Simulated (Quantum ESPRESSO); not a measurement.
# FeS2 (Marcasite): magnetism against volume

How does volume change the magnetic state of FeS2 (Marcasite)?

Main program and level: Quantum ESPRESSO 7.5; PBEsol with U = 4.5 eV on Fe d (ortho-atomic projectors); plane waves with GBRV 1.5 PBEsol potentials, no spin-orbit coupling.

Report form: the programs' logs are mostly left out.

The database entry behind the starting cell differs from later determinations by our own check (an axis about 0.6 % short against later determinations), so it need not match the best structure at ambient conditions.

## 1. The starting structure

It takes space group Pnnm (No. 58, orthorhombic). Conventional cell: a = 4.440 Å, b = 5.390 Å, c = 3.370 Å, α = 90.00°, β = 90.00°, γ = 90.00°. Nearest to Fe lie 6 S at 2.21 to 2.24 Å. Nearest to S lie 3 Fe at 2.21 to 2.24 Å and 1 S at 2.25 Å. Farther neighbours and most contacts between anions are not listed.

The cell comes from the Crystallography Open Database.

## 2. Volume 0.8, ferro ++

All lengths scale alike; the factor is that of the volume. Atoms keep their fractional places. Seeded atoms are those given a starting moment.

File pw.in:

```
&CONTROL
  calculation = 'scf'
  prefix = 'pwscf'
  outdir = './tmp'
  pseudo_dir = './pseudo'
  disk_io = 'nowf'
  tprnfor = .true.
  tstress = .true.
/
&SYSTEM
  ibrav = 0
  celldm(1) = 8
  nat = 6
  ntyp = 2
  ecutwfc = 40
  ecutrho = 280
  nbnd = 42
  occupations = 'smearing'
  smearing = 'fd'
  degauss = 0.00367493
  nspin = 2
  starting_magnetization(1) = 0.25
  starting_magnetization(2) = 0
/
&ELECTRONS
  conv_thr = 1.2d-08
  electron_maxstep = 150
  mixing_beta = 0.3
/
ATOMIC_SPECIES
Fe     55.8450 fe_pbesol_v1.5.uspp.F.UPF
S      32.0600 s_pbesol_v1.4.uspp.F.UPF
CELL_PARAMETERS alat
   0.9736178163305    0.0000000000000    0.0000000000000
   0.0000000000000    1.1819369436969    0.0000000000000
   0.0000000000000    0.0000000000000    0.7389846939274
ATOMIC_POSITIONS crystal
Fe      0.0000000000    0.0000000000    0.0000000000
Fe      0.5000000000    0.5000000000    0.5000000000
S       0.2030000000    0.3750000000    0.0000000000
S       0.2970000000    0.8750000000    0.5000000000
S       0.7970000000    0.6250000000    0.0000000000
S       0.7030000000    0.1250000000    0.5000000000
K_POINTS automatic
6 6 6 0 0 0
HUBBARD {ortho-atomic}
U Fe-3d 4.5000
```

Started as:

```sh
$ OMP_NUM_THREADS=1 mpirun -n 4 pw.x -nk 4 -in pw.in > pw.out
```

The job ended after 2.7 min (4 MPI ranks of AMD EPYC 7R13 (Zen 3), shared host; peak memory 0.62 GiB).

The spin moment in the atom's sphere vanishes on all atoms.

Read from the output:

- smearing term TS: 9.16e-8 eV
- pressure: 55.50 GPa
- magnetization: 0 μB
- absolute magnetization: 0 μB
- final state: non-magnetic

## 3. Volume 0.8, antiferro +-

pw.in: that of step 2 with these lines changed.

```diff
@@ -13,6 +13,6 @@
   nat = 6
-  ntyp = 2
+  ntyp = 3
   ecutwfc = 40
   ecutrho = 280
-  nbnd = 42
+  nbnd = 38
   occupations = 'smearing'
@@ -22,3 +22,4 @@
   starting_magnetization(1) = 0.25
-  starting_magnetization(2) = 0
+  starting_magnetization(2) = -0.25
+  starting_magnetization(3) = 0
 /
@@ -30,3 +31,4 @@
 ATOMIC_SPECIES
-Fe     55.8450 fe_pbesol_v1.5.uspp.F.UPF
+Fe1    55.8450 fe_pbesol_v1.5.uspp.F.UPF
+Fe2    55.8450 fe_pbesol_v1.5.uspp.F.UPF
 S      32.0600 s_pbesol_v1.4.uspp.F.UPF
@@ -37,4 +39,4 @@
 ATOMIC_POSITIONS crystal
-Fe      0.0000000000    0.0000000000    0.0000000000
-Fe      0.5000000000    0.5000000000    0.5000000000
+Fe1     0.0000000000    0.0000000000    0.0000000000
+Fe2     0.5000000000    0.5000000000    0.5000000000
 S       0.2030000000    0.3750000000    0.0000000000
@@ -46,2 +48,3 @@
 HUBBARD {ortho-atomic}
-U Fe-3d 4.5000
+U Fe1-3d 4.5000
+U Fe2-3d 4.5000
```

Run time: 4.8 min. Hardware: 4 MPI ranks; peak memory 0.65 GiB.

Residual by cycle:

cycle, log10 residual and a bar from the least value:
```
        1        1.0 ##############################
        8        0.1 ############
       15        0.8 ##########################
       22        0.1 ###########
       29       -0.2 #######
       36       -0.3 ####
       42       -0.3 ####
       49       -0.1 ########
       56       -0.3 #####
       63       -0.5 
       70        0.1 ############
       77        0.2 ###############
```

The run was cut off at its time limit.

After 77 cycles the residual stands at 1.7.

## 4. Volume 0.8, no spin polarisation

pw.in: that of step 3 with these lines changed.

```diff
@@ -13,3 +13,3 @@
   nat = 6
-  ntyp = 3
+  ntyp = 2
   ecutwfc = 40
@@ -20,6 +20,2 @@
   degauss = 0.00367493
-  nspin = 2
-  starting_magnetization(1) = 0.25
-  starting_magnetization(2) = -0.25
-  starting_magnetization(3) = 0
 /
@@ -31,4 +27,3 @@
 ATOMIC_SPECIES
-Fe1    55.8450 fe_pbesol_v1.5.uspp.F.UPF
-Fe2    55.8450 fe_pbesol_v1.5.uspp.F.UPF
+Fe     55.8450 fe_pbesol_v1.5.uspp.F.UPF
 S      32.0600 s_pbesol_v1.4.uspp.F.UPF
@@ -39,4 +34,4 @@
 ATOMIC_POSITIONS crystal
-Fe1     0.0000000000    0.0000000000    0.0000000000
-Fe2     0.5000000000    0.5000000000    0.5000000000
+Fe      0.0000000000    0.0000000000    0.0000000000
+Fe      0.5000000000    0.5000000000    0.5000000000
 S       0.2030000000    0.3750000000    0.0000000000
@@ -48,3 +43,2 @@
 HUBBARD {ortho-atomic}
-U Fe1-3d 4.5000
-U Fe2-3d 4.5000
+U Fe-3d 4.5000
```

Wall time 42 s (4 MPI ranks); peak memory 0.49 GiB.

Numbers from this step:

- smearing term TS: 9.16e-8 eV
- pressure: 55.50 GPa
- final state: non-magnetic (no spin polarisation)

## 5. Volume 1.1, no spin polarisation

pw.in: that of step 4 with these lines changed.

```diff
@@ -30,5 +30,5 @@
 CELL_PARAMETERS alat
-   0.9736178163305    0.0000000000000    0.0000000000000
-   0.0000000000000    1.1819369436969    0.0000000000000
-   0.0000000000000    0.0000000000000    0.7389846939274
+   1.0826533196717    0.0000000000000    0.0000000000000
+   0.0000000000000    1.3143021155464    0.0000000000000
+   0.0000000000000    0.0000000000000    0.8217436232642
 ATOMIC_POSITIONS crystal
```

Elapsed: 46 s, on 4 MPI ranks; peak memory 0.59 GiB.

Numbers from this step:

| Quantity | Value |
| --- | --- |
| smearing term TS | 1.04e-7 eV |
| pressure | -10.69 GPa |
| final state | non-magnetic (no spin polarisation) |

## 6. The series

The runs not shown differ from these in the moved quantity alone.

States, by row:

```
volume       ferro ++       antiferro +-  no spin polarisation
   0.8   non-magnetic                  -          non-magnetic
  0.86              -                  -          non-magnetic
  0.92              -                  -          non-magnetic
  0.96  ferromagnetic                  -          non-magnetic
     1              -  antiferromagnetic          non-magnetic
  1.05  ferromagnetic  antiferromagnetic          non-magnetic
   1.1  ferromagnetic                  -          non-magnetic
  1.16  ferromagnetic                  -                     -
```

The largest site moment by volume:

```
volume (factor)  ferro ++ (μB)  antiferro +- (μB)
          0.800         8.4e-6                  -
          0.860              -                  -
          0.920              -                  -
          0.960           1.98                  -
          1.000              -               2.78
          1.050           3.01               3.00
          1.100           3.14                  -
          1.160           3.26                  -
```

The energy less that of the parallel start by volume; values in meV a seeded atom:

```
volume (factor)  antiferro +-  no spin polarisation
          0.800             -               -0.0267
          0.860             -                     -
          0.920             -                     -
          0.960             -                  -641
          1.000             -                     -
          1.050          -215                  -466
          1.100             -                  -136
          1.160             -                     -
```

The energy over the lowest by volume; values in meV an atom:

```
volume (factor)  ferro ++  antiferro +-  no spin polarisation
          0.800       380             -                   380
          0.860         -             -                   164
          0.920         -             -                  48.3
          0.960       226             -                  11.8
          1.000         -           188                     0
          1.050       168          96.1                  12.3
          1.100      92.8             -                  47.5
          1.160      34.6             -                     -
```

## 7. Results

```yaml
moment_parallel_start: 8.4e-6 to 3.26 μB
states_met_from_these_starts: antiferromagnetic, ferromagnetic and non-magnetic
```

**Reading.** The parallel start holds a moment of 0.15 μB or more only at 0.96, 1.05, 1.1 and 1.16. At 0.96, 1.05 and 1.1 the parallel state lies above the spinless run. The largest moment of the start antiferro +- lies between 2.78 and 3.00 μB. Dashes mark runs that did not finish or were not started for lack of time. The start antiferro +- lies under the parallel one at every finished point, by 215 meV a seeded atom.

[Logs and program files are shortened in this print: banners, set-up blocks, solver, clock and traceback lines can be left out without a mark of their own.]

[Logs are printed without paths, hosts, clocks, repeated set-up lines and the standing remarks that a program may print on its own settings, such as how far it seeks lower states.]

[Hosts, paths, dates, database ids (printed as entryN), source tags and the programs' standing remarks are cut or masked in the printed files.]

[Where a cell is said to come from a database of computed structures, the database is the Materials Project.]
